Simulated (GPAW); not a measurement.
**Al: optical spectrum from first principles**

Aim: the dielectric function of Al, and the optical constants that follow from it.

Method: DFT, PBE, plane-wave PAW (GPAW data sets), scalar-relativistic, RPA, optical limit, in GPAW 26.7.0.

## (1) The starting structure

The structure is cubic, space group Fm-3m (No. 225). Conventional cell: a = 4.050 Å, b = 4.050 Å, c = 4.050 Å, α = 90.00°, β = 90.00°, γ = 90.00°. Nearest to Al lie 12 Al at 2.86 Å.

## (2) Ground state

First the ground state: is it a metal or has it a gap?

This step: DFT, PBE, plane-wave PAW (GPAW data sets), scalar-relativistic, ground state (GPAW 26.7.0).

The input, gs.py:

```python
from ase import Atoms
from ase.dft.bandgap import bandgap
from gpaw import GPAW, PW, FermiDirac

atoms = Atoms(['Al'],
              cell=[[0.000000000000, 2.024805000000, 2.024805000000],
                    [2.024805000000, 0.000000000000, 2.024805000000],
                    [2.024805000000, 2.024805000000, 0.000000000000]],
              scaled_positions=[[0.000000000000, 0.000000000000, 0.000000000000]],
              pbc=[True, True, True])
atoms.calc = GPAW(mode=PW(500), xc='PBE', kpts={'size': (9, 9, 9), 'gamma': True},
                  occupations=FermiDirac(0.05), maxiter=150, txt='gs.txt')
print('energy (eV)', atoms.get_potential_energy())
print('Fermi level (eV)', atoms.calc.get_fermi_level())
print('valence electrons', atoms.calc.get_number_of_electrons())
print('gap (eV)', bandgap(atoms.calc, output=None)[0])
print('direct gap (eV)', bandgap(atoms.calc, direct=True, output=None)[0])
atoms.calc.write('gs.gpw')
```

Started as:

```
$ OMP_NUM_THREADS=1 python gs.py
```

Numbers of over 12 decimals in the logs are rounded to 6 here.

Log:

```text
__  _  _
 | _ |_)|_||  |
 |__||  | ||/\| - 26.7.0

Versions:
  Python: 3.12.14
  ASE:    3.29.0
  Numpy:  2.5.5
  Scipy:  1.18.1
  Libxc:  7.0.0

Input parameters:
  mode=PW(ecut=500.0),
  kpts=MonkhorstPack(size=(9, 9, 9), gamma=True),
  maxiter=150,
  occupations=Occupations(name='fermi-dirac', width=0.05, fixmagmom=False),
  xc=XC(name='PBE')

Diagonalizing LCAO Hamiltonian
Converting LCAO to pw mode

       Al

Atoms  # Å, Bohr magnetons
|   | symbol |        x |        y |        z |    initial magnetic moments |
| 0 |     Al | 0.000000 | 0.000000 | 0.000000 | ( 0.0000,  0.0000,  0.0000) |

Unit cell  # Å
| periodic |        x |        y |        z |  lengths |    angles |
|      yes | 0.000000 | 2.024805 | 2.024805 | 2.863507 | 60.000000 |
|      yes | 2.024805 | 0.000000 | 2.024805 | 2.863507 | 60.000000 |
|      yes | 2.024805 | 2.024805 | 0.000000 | 2.863507 | 60.000000 |

Number of symmetries: 48
Symmetry operations  # r_c * U_cc + t_c -> r_c
|    | kind |            matrix            |
|  0 |  σ   |  1, 0, 0,  1, 0,-1,  1,-1, 0 |
|  1 |  C2  |  1, 0, 0,  1,-1, 0,  1, 0,-1 |
|  2 |  E   |  1, 0, 0,  0, 1, 0,  0, 0, 1 |
|  3 |  σ   |  1, 0, 0,  0, 0, 1,  0, 1, 0 |
|  4 |  C4  |  1, 0,-1,  1, 0, 0,  1,-1, 0 |
|  5 |  S6  |  1, 0,-1,  1,-1, 0,  1, 0, 0 |
|  6 |  σ   |  1, 0,-1,  0, 1,-1,  0, 0,-1 |
|  7 |  C3  |  1, 0,-1,  0, 0,-1,  0, 1,-1 |
|  8 |  S6  |  1,-1, 0,  1, 0, 0,  1, 0,-1 |
|  9 |  C4  |  1,-1, 0,  1, 0,-1,  1, 0, 0 |
| 10 |  C3  |  1,-1, 0,  0,-1, 1,  0,-1, 0 |
| 11 |  σ   |  1,-1, 0,  0,-1, 0,  0,-1, 1 |
| 12 |  σ   |  0, 1, 0,  1, 0, 0,  0, 0, 1 |
| 13 |  C4  |  0, 1, 0,  0, 1,-1, -1, 1, 0 |
| 14 |  C3  |  0, 1, 0,  0, 0, 1,  1, 0, 0 |
| 15 |  S6  |  0, 1, 0, -1, 1, 0,  0, 1,-1 |
| 16 |  C2  |  0, 1,-1,  1, 0,-1,  0, 0,-1 |
| 17 |  σ   |  0, 1,-1,  0, 1, 0, -1, 1, 0 |
| 18 |  S4  |  0, 1,-1,  0, 0,-1,  1, 0,-1 |
| 19 |  C4  |  0, 1,-1, -1, 1, 0,  0, 1, 0 |
| 20 |  C3  |  0, 0, 1,  1, 0, 0,  0, 1, 0 |
| 21 |  σ   |  0, 0, 1,  0, 1, 0,  1, 0, 0 |
| 22 |  S6  |  0, 0, 1,  0,-1, 1, -1, 0, 1 |
| 23 |  C4  |  0, 0, 1, -1, 0, 1,  0,-1, 1 |
| 24 |  S4  |  0, 0,-1,  1, 0,-1,  0, 1,-1 |
| 25 |  C3  |  0, 0,-1,  0, 1,-1,  1, 0,-1 |
| 26 |  C2  |  0, 0,-1,  0,-1, 0, -1, 0, 0 |
| 27 |  S6  |  0, 0,-1, -1, 0, 0,  0,-1, 0 |
| 28 |  S4  |  0,-1, 1,  1,-1, 0,  0,-1, 0 |
| 29 |  C4  |  0,-1, 1,  0, 0, 1, -1, 0, 1 |
| 30 |  C2  |  0,-1, 1,  0,-1, 0,  1,-1, 0 |
| 31 |  σ   |  0,-1, 1, -1, 0, 1,  0, 0, 1 |
| 32 |  C3  |  0,-1, 0,  1,-1, 0,  0,-1, 1 |
| 33 |  S6  |  0,-1, 0,  0, 0,-1, -1, 0, 0 |
| 34 |  S4  |  0,-1, 0,  0,-1, 1,  1,-1, 0 |
| 35 |  C2  |  0,-1, 0, -1, 0, 0,  0, 0,-1 |
| 36 |  C2  | -1, 1, 0,  0, 1, 0,  0, 1,-1 |
| 37 |  S6  | -1, 1, 0,  0, 1,-1,  0, 1, 0 |
| 38 |  S4  | -1, 1, 0, -1, 0, 1, -1, 0, 0 |
| 39 |  C3  | -1, 1, 0, -1, 0, 0, -1, 0, 1 |
| 40 |  S6  | -1, 0, 1,  0, 0, 1,  0,-1, 1 |
| 41 |  C2  | -1, 0, 1,  0,-1, 1,  0, 0, 1 |
| 42 |  C3  | -1, 0, 1, -1, 1, 0, -1, 0, 0 |
| 43 |  S4  | -1, 0, 1, -1, 0, 0, -1, 1, 0 |
| 44 |  C2  | -1, 0, 0,  0, 0,-1,  0,-1, 0 |
| 45 |  i   | -1, 0, 0,  0,-1, 0,  0, 0,-1 |
| 46 |  σ   | -1, 0, 0, -1, 1, 0, -1, 0, 1 |
| 47 |  C2  | -1, 0, 0, -1, 0, 1, -1, 1, 0 |

BZ-sampling:
  Number of BZ points: 729
  Number of IBZ points: 35

  Monkhorst-Pack size: [9, 9, 9]
  Monkhorst-Pack shift: [0, 0, 0]

K-points  # in reciprocal-cell coordinates
|     |                                coordinates |     weight |
|   0 | (  0.00000000,   0.00000000,   0.00000000) | 0.00137174 |
|   1 | (  0.11111111,   0.11111111,   0.00000000) | 0.00823045 |
|   2 | (  0.11111111,   0.11111111,   0.11111111) | 0.01097394 |
|   3 | (  0.22222222,   0.11111111,   0.11111111) | 0.01646091 |
|   4 | (  0.22222222,   0.22222222,   0.00000000) | 0.00823045 |
|   5 | (  0.22222222,   0.22222222,   0.11111111) | 0.03292181 |
|   6 | (  0.22222222,   0.22222222,   0.22222222) | 0.01097394 |
|   7 | (  0.33333333,   0.22222222,   0.11111111) | 0.03292181 |
|   8 | (  0.33333333,   0.22222222,   0.22222222) | 0.03292181 |
|   9 | (  0.33333333,   0.33333333,  -0.33333333) | 0.01646091 |
| ... |                                            |            |
|  34 | (  0.44444444,   0.44444444,   0.44444444) | 0.01097394 |

Plane wave coefficients: 436
Cutoff: 500.0 eV

Spin-components: 1 (collinear spins)
Bands:           4
Projectors:      5
Spin-degeneracy: 2
Datatype:        complex128

Parallelization:
  kpt:    1
  domain: 1
  band:   1

Density:
  Valence electrons: 3.0
  Components: 1
  Grid points: [15 15 15]
  Charge: 0.0  # |e|

Potential:
  Grid points: [15 15 15]

species:
  Al:
    name:    Aluminium
    id:
    Z:       13.0
    valence: 3
    core:    10
    charge:  0.0  # [|e|]
    compensation charges:
      type: gauss
      rc: 0.34  # [Å]
      lmax: 2
    cutoffs:
      filter: 1.91  # [Å]
      core: 2.36  # [Å]
    projectors
    | kind |    occ | energy [eV] | rcut [Å] |
    |   3s |  2.000 |      -7.753 |    1.085 |
    |   3p |  1.000 |      -2.712 |    1.085 |
    |    s |        |      19.459 |    1.085 |
    |    p |        |      24.499 |    1.085 |
    |    d |        |       0.000 |    1.085 |

    Using partial waves for Al as LCAO basis

Reference energy: -6603.423265  # eV

eigensolver:
  PPCG
  Converge bands: occupied
  niter=2

density mixing:
  MSR1-Mixer
  Pratt-step length: 0.05
  Maximum mixing coefficient: 0.75
  Old densities: 10
  SVD Regularization: 0.005
  Good broyden scale: 1.0
  Trust region scale: 1.0
  Backstep threshold: 4.0
  History deletion threshold: 6.0
  Fourier metric: weight=20.0, sigma=0.015

occupation numbers:
  Fermi-Dirac:
    width: 0.0500  # eV

poisson solver:
  ecut: 4000.0  # eV

xc functional:
  name: PBE with 2 nearest neighbor stencil

convergence criteria:
- Maximum [total energy] change in last 3 cyles: 0.0005 eV / valence electron
- Maximum integral of absolute [dens]ity change: 0.0001 electrons / valence electron
- Maximum integral of absolute [eigenst]ate change: 4e-08 eV^2 / valence electron
maximum number of iterations: 150

SCF iterations
|iter     |      energy | eigst |  dens |
|iter:   1||   -3.706616 | -0.24 |       |
|iter:   2||   -3.706979 | -3.26 | -0.97 |
|iter:   3||   -3.707180c| -3.37 | -1.00 |
|iter:   4||   -3.707420c| -4.00 | -1.57 |
|iter:   5||   -3.707424c| -5.90 | -2.90 |
|iter:   6||   -3.707425c| -6.38 | -3.31 |
|iter:   7||   -3.707425c| -8.18c| -4.73c|

Converged in 7 steps
SCF loop duration: 0.918 s (0.131 s/step)
Energy contributions relative to reference atoms: (reference = -6603.423265)

Energy contributions:
  Kinetic:           3.581482
  Coulomb:          -1.685075
  Zero:             -0.006453
  External:          0.000000
  Xc:               -5.594816
  Entropy:          -0.005125
  Spinorbit:         0.000000
  ----------------------------
  Free energy:      -3.709987
  Extrapolated:     -3.707425

dipole moment: (-6.947812, -6.947812, -6.947812)  # |e|*Ang

Fermi level: 7.073
Eigenvalues  # (at kpt = [0.000, 0.000, 0.000])
| band index |      eig [eV] | occ [0-2] |
|          0 |        -3.994 |     2.000 |
|          1 |        21.142 |     0.000 |
|          2 |        21.142 |     0.000 |
|          3 |        21.142 |     0.000 |

No gap
No difference between direct/indirect transitions

--- standard output ---
energy (eV) -3.707425
Fermi level (eV) 7.072835
valence electrons 3.0
gap (eV) 0.0
direct gap (eV) 0.0
```

The job ended after 2.4 s (1 thread of Arm Neoverse V2, shared host; peak memory 0.11 GiB).

Read-outs, printed or worked out from the files:

- energy: -3.707 eV
- Fermi energy: 7.073 eV
- electrons: 3

There are states at the Fermi level within the smearing, so the occupations stay smeared and the carriers get a Drude term.

## (3) Bands for the response

The response needs many more empty bands than the density does.

This step: DFT, PBE, plane-wave PAW (GPAW data sets), scalar-relativistic, bands at fixed density (GPAW 26.7.0).

The input, nscf.py:

```python
from ase.dft.bandgap import bandgap
from gpaw import GPAW, FermiDirac

calc = GPAW('gs.gpw').fixed_density(kpts={'size': (21, 21, 21), 'gamma': True}, nbands=19, convergence={'bands': 13},
                                    occupations=FermiDirac(0.05), txt='nscf.txt')
print('gap (eV)', bandgap(calc, output=None)[0])
print('direct gap (eV)', bandgap(calc, direct=True, output=None)[0])
print('top band over the Fermi level (eV)', min(calc.get_eigenvalues(kpt=k)[12] for k in range(len(calc.get_ibz_k_points()))) - calc.get_fermi_level())
calc.write('full.gpw', mode='all')
```

Started as:

```
$ OMP_NUM_THREADS=1 python nscf.py
```

Log:

```text
Diagonalizing LCAO Hamiltonian
Converting LCAO to pw mode
convergence criteria:
- Maximum integral of absolute [eigenst]ate change: 4e-08 eV^2 / valence electron
maximum number of iterations: 150

SCF iterations
|iter     |      energy | eigst |  dens |
|iter:   1||             | +3.61 |       |
|iter:   2||             | +1.71 |       |
|iter:   3||             | -0.93 |       |
|iter:   4||             | -2.83 |       |
|iter:   5||             | -4.99 |       |
|iter:   6||             | -6.66 |       |
|iter:   7||             | -7.60c|       |
SCF steps: 7
  __  _  _
 | _ |_)|_||  |
 |__||  | ||/\| - 26.7.0

Versions:
  Python: 3.12.14
  ASE:    3.29.0
  Numpy:  2.5.5
  Scipy:  1.18.1
  Libxc:  7.0.0

Input parameters:
  mode=PW(ecut=500.0),
  convergence={'bands': 13},
  gpts=array([15, 15, 15]),
  kpts=MonkhorstPack(size=(21, 21, 21), gamma=True),
  maxiter=150,
  nbands=19,
  occupations=Occupations(name='fermi-dirac', width=0.05, fixmagmom=False),
  parallel={},
  xc=XC(name='PBE')

--- standard output ---
gap (eV) 0.0
direct gap (eV) 0.0
top band over the Fermi level (eV) 24.722768
```

Run time: 25 s. Hardware: 1 thread; peak memory 0.18 GiB.

## (4) Dielectric function, RPA

Transitions between filled and empty bands, summed over the zone, give the optical response, so mesh, band count and broadening shape it.

The induced potential is part of this response.

This step: DFT, PBE, plane-wave PAW (GPAW data sets), scalar-relativistic, RPA, optical limit (GPAW 26.7.0).

The input, df.py:

```python
from gpaw.response.df import DielectricFunction

df = DielectricFunction('full.gpw', frequencies={'type': 'nonlinear', 'domega0': 0.03, 'omega2': 8},
                        ecut=50,
                        eta=0.15,
                        nbands=13,
                        rate=0.05,
                        txt='df.txt')
for direction in ['x']:
    df.get_dielectric_function(xc='RPA', direction=direction, filename=f'df_{direction}.csv')
```

Started as:

```
$ OMP_NUM_THREADS=1 python df.py
```

Log:

```text
Using integrator: PointIntegrator
NonLinearFrequencyDescriptor(from 0.000 to 50.622 eV, 467 points)
Nonperiodic BCs:  [False False False]
Using integrator: PointIntegrator
NonLinearFrequencyDescriptor(from 0.000 to 50.622 eV, 467 points)
Nonperiodic BCs:  [False False False]
Using integrator: PointIntegrator

Calculating chi0 body with:
    Ground state adapter containing:
    Number of spins: 1
    Number of kpoints: 9261
    Number of irreducible kpoints: 286
    Number of completely occupied states: 1
    Number of partially occupied states: 3

    Linear response parametrization:
    q_c: [0.0, 0.0, 0.0]
    Number of frequency points: 467
    Planewave cutoff: 50.0
    Number of bands: 13
    Number of planewaves: 15
    Broadening (eta): 0.15

Integrating chi0 body.

Symmetries of q_c:
    Direct symmetries (Uq -> q): 48
    Indirect symmetries (TUq -> q): 0
In total 48 allowed symmetries.

286 groups of equivalent kpoints. 96.911781% reduction.

Integral kind: spectral function

Calculating chi0 optical extensions with:
    Ground state adapter containing:
    Number of spins: 1
    Number of kpoints: 9261
    Number of irreducible kpoints: 286
    Number of completely occupied states: 1
    Number of partially occupied states: 3

    Linear response parametrization:
    Number of frequency points: 467
    Planewave cutoff: 50.0
    Number of bands: 13
    Number of planewaves: 15
    Broadening (eta): 0.15
Integrating chi0 head and wings.

Symmetries of q_c:
    Direct symmetries (Uq -> q): 48
    Indirect symmetries (TUq -> q): 0
In total 48 allowed symmetries.

286 groups of equivalent kpoints. 96.911781% reduction.

Integral kind: spectral function wings

Calculating drude chi0 with:
    Number of frequency points:467
    Plasma frequency decay rate: 0.05 eV

    Ground state adapter containing:
    Number of spins: 1
    Number of kpoints: 9261
    Number of irreducible kpoints: 286
    Number of completely occupied states: 1
    Number of partially occupied states: 3

Symmetries of q_c:
    Direct symmetries (Uq -> q): 48
    Indirect symmetries (TUq -> q): 0
In total 48 allowed symmetries.

286 groups of equivalent kpoints. 96.911781% reduction.

Integral kind: intraband
Plasma frequency:
[[11.77+0.j  0.  +0.j  0.  -0.j]
 [ 0.  +0.j 11.77+0.j  0.  -0.j]
 [ 0.  +0.j  0.  -0.j 11.77+0.j]]
```

The job ended after 5.7 s (1 thread; peak memory 0.17 GiB).

Numbers from this step:

| Item | Value |
| --- | --- |
| main peak of the optical conductivity above 1 eV, first axis | 1.455 eV |

The Im ε, E ∥ x has structure finer than the step of the table below, so its rows give means over 0.25 eV, whole bins alone (the curve runs from 0.305 to 14.0 eV). Peaks (eV: height): 1.451: 51.3, 2.169: 29.2.

The Im ε, E ∥ x by photon energy; means over each step:

photon energy (eV), Im ε, E ∥ x and a bar:
```
     0.50        135 ##############################
     0.75         48 ###########
     1.00         35 ########
     1.25         33 #######
     1.50         43 ##########
     1.75         19 ####
     2.00         21 #####
     2.25         24 #####
     2.50         10 ##
     2.75          5 #
     3.00          3 #
     3.25          4 #
     3.50          6 #
     3.75          4 #
     4.00          2 
     4.25          1 
     4.50          1 
     4.75          1 
     5.00          2 
     5.25          2 
     5.50          1 
     5.75          0 
     6.00          0 
     6.25          0 
     6.50          1 
     6.75          1 
     7.00          0 
     7.25          0 
     7.50          0 
     7.75          0 
     8.00          0 
     8.25          0 
     8.50          0 
     8.75          0 
     9.00          0 
     9.25          0 
     9.50          0 
     9.75          0 
    10.00          0 
    10.25          0 
    10.50          0 
    10.75          0 
    11.00          0 
    11.25          0 
    11.50          0 
    11.75          0 
    12.00          0 
    12.25          0 
    12.50          0 
    12.75          0 
    13.00          0 
    13.25          0 
    13.50          0
```

Re ε, E ∥ x against photon energy:

```csv
photon energy (eV),"Re ε, E ∥ x"
0.5,-514
1.0,-117
1.5,-65.4
2.0,-31.1
2.5,-36.2
3.0,-20.8
3.5,-13.8
4.0,-13.0
4.5,-9.16
5.0,-6.51
5.5,-6.37
6.0,-4.77
6.5,-3.67
7.0,-3.48
7.5,-2.74
8.0,-2.15
8.5,-2.00
9.0,-1.59
9.5,-1.27
10.0,-1.13
10.5,-0.901
11.0,-0.705
11.5,-0.576
12.0,-0.460
12.5,-0.325
13.0,-0.223
13.5,-0.154
```

Values under 1 per cm are given as 1. The absorption coefficient, E ∥ x by photon energy:

photon energy (eV), log10 absorption coefficient, E ∥ x (1/cm) and a bar from the least value:
```
    0.492        6.1 ######################
    1.010        6.0 #####################
    1.486        6.1 #########################
    1.985        6.1 ######################
    2.508        6.2 ##############################
    3.018        6.1 ###########################
    3.510        6.1 ##########################
    3.980        6.2 #############################
    4.516        6.1 ###########################
    4.981        6.1 #########################
    5.515        6.1 ###########################
    6.021        6.1 ##########################
    6.494        6.1 ########################
    6.985        6.1 ##########################
    7.496        6.1 ########################
    8.026        6.1 #######################
    8.516        6.1 #######################
    9.023        6.1 ######################
    9.483        6.0 ####################
   10.026        6.0 ####################
   10.519        6.0 ##################
   11.029        6.0 ################
   11.479        5.9 ##############
   12.023        5.9 ############
   12.504        5.9 ########
   13.000        5.8 #####
   13.512        5.7
```

The reflectivity at normal incidence, E ∥ x has structure finer than the step of the table below, so its rows give means over 0.5 eV, whole bins alone (the curve runs from 0.305 to 14.0 eV). Peaks (eV: height): 1.70: 91.5, 2.82: 94.4, 4.38: 94.4, 5.92: 94.9, 7.55: 94.2, 8.77: 93.1, 10.88: 91.6.

The reflectivity at normal incidence, E ∥ x by photon energy; means over each step:

| photon energy (eV) | reflectivity at normal incidence, E ∥ x (%) |
| --- | --- |
| 1.0 | 94.7 |
| 1.5 | 88.2 |
| 2.0 | 85.1 |
| 2.5 | 91.3 |
| 3.0 | 93.4 |
| 3.5 | 85.5 |
| 4.0 | 92.6 |
| 4.5 | 94.1 |
| 5.0 | 86.2 |
| 5.5 | 92.4 |
| 6.0 | 94.4 |
| 6.5 | 87.4 |
| 7.0 | 91.4 |
| 7.5 | 93.9 |
| 8.0 | 89.2 |
| 8.5 | 90.1 |
| 9.0 | 92.8 |
| 9.5 | 90.4 |
| 10.0 | 88.0 |
| 10.5 | 91.3 |
| 11.0 | 90.3 |
| 11.5 | 84.3 |
| 12.0 | 89.2 |
| 12.5 | 88.1 |
| 13.0 | 79.2 |
| 13.5 | 82.5 |

Loss function −Im 1/ε at q → 0, E ∥ x against energy loss; read off at these points:

```csv
energy loss (eV),"loss function −Im 1/ε at q → 0, E ∥ x"
0.5,4.3e-4
1.0,0.00238
1.5,0.00722
2.0,0.0144
2.5,0.00691
3.0,0.00733
3.5,0.0258
4.0,0.0105
4.5,0.0108
5.0,0.0388
5.5,0.0161
6.0,0.0150
6.5,0.0480
7.0,0.0276
7.5,0.0252
8.0,0.0568
8.5,0.0506
9.0,0.0489
9.5,0.0767
10.0,0.119
10.5,0.1000
11.0,0.135
11.5,0.341
12.0,0.255
12.5,0.408
13.0,1.36
13.5,1.66
```

At chosen wavelengths:

| wavelength (nm) | n | k | R (%) | 1/α |
| --- | --- | --- | --- | --- |
| 1064 | 1.55 | 9.074 | 93.0 | 9.3 nm |
| 800 | 2.26 | 8.539 | 89.2 | 7.5 nm |
| 633 | 1.49 | 5.991 | 85.8 | 8.4 nm |
| 450 | 0.42 | 5.228 | 94.2 | 6.8 nm |
| 405 | 0.36 | 4.433 | 93.4 | 7.3 nm |
| 365 | 0.61 | 3.806 | 85.7 | 7.6 nm |
| 308 | 0.24 | 3.579 | 93.3 | 6.8 nm |

A polished face would reflect 86 % of daylight and look near white (CIE x = 0.302, y = 0.319 under D65).

## (5) Summary of results

```
main peak of the optical conductivity above 1 eV, first axis : 1.45 eV
```

What this shows: At this level (PBE, RPA) Al is a metal; it reflects 85 % at 550 nm. A polished face would reflect 86 % of daylight and look near white (CIE x = 0.302, y = 0.319 under D65). The carriers' damping of 0.05 eV is typed, not computed; it shapes the response at the lowest energies. The sum runs over mesh points, so small or evenly spaced maxima can still be ripples of the mesh. GPAW's carrier term has the form −ωp²/(ω + i·rate)², which damps like twice the rate and fails at low energy, so the curves leave the lowest energies out.

[Machine, clock and banner lines and Python warnings are left out of the logs.]

[Logs are printed without paths, hosts, clocks, repeated set-up lines and the standing remarks that a program may print on its own settings, such as how far it seeks lower states.]

[Hosts, paths, dates, database ids (printed as entryN), source tags and the programs' standing remarks are cut or masked in the printed files.]
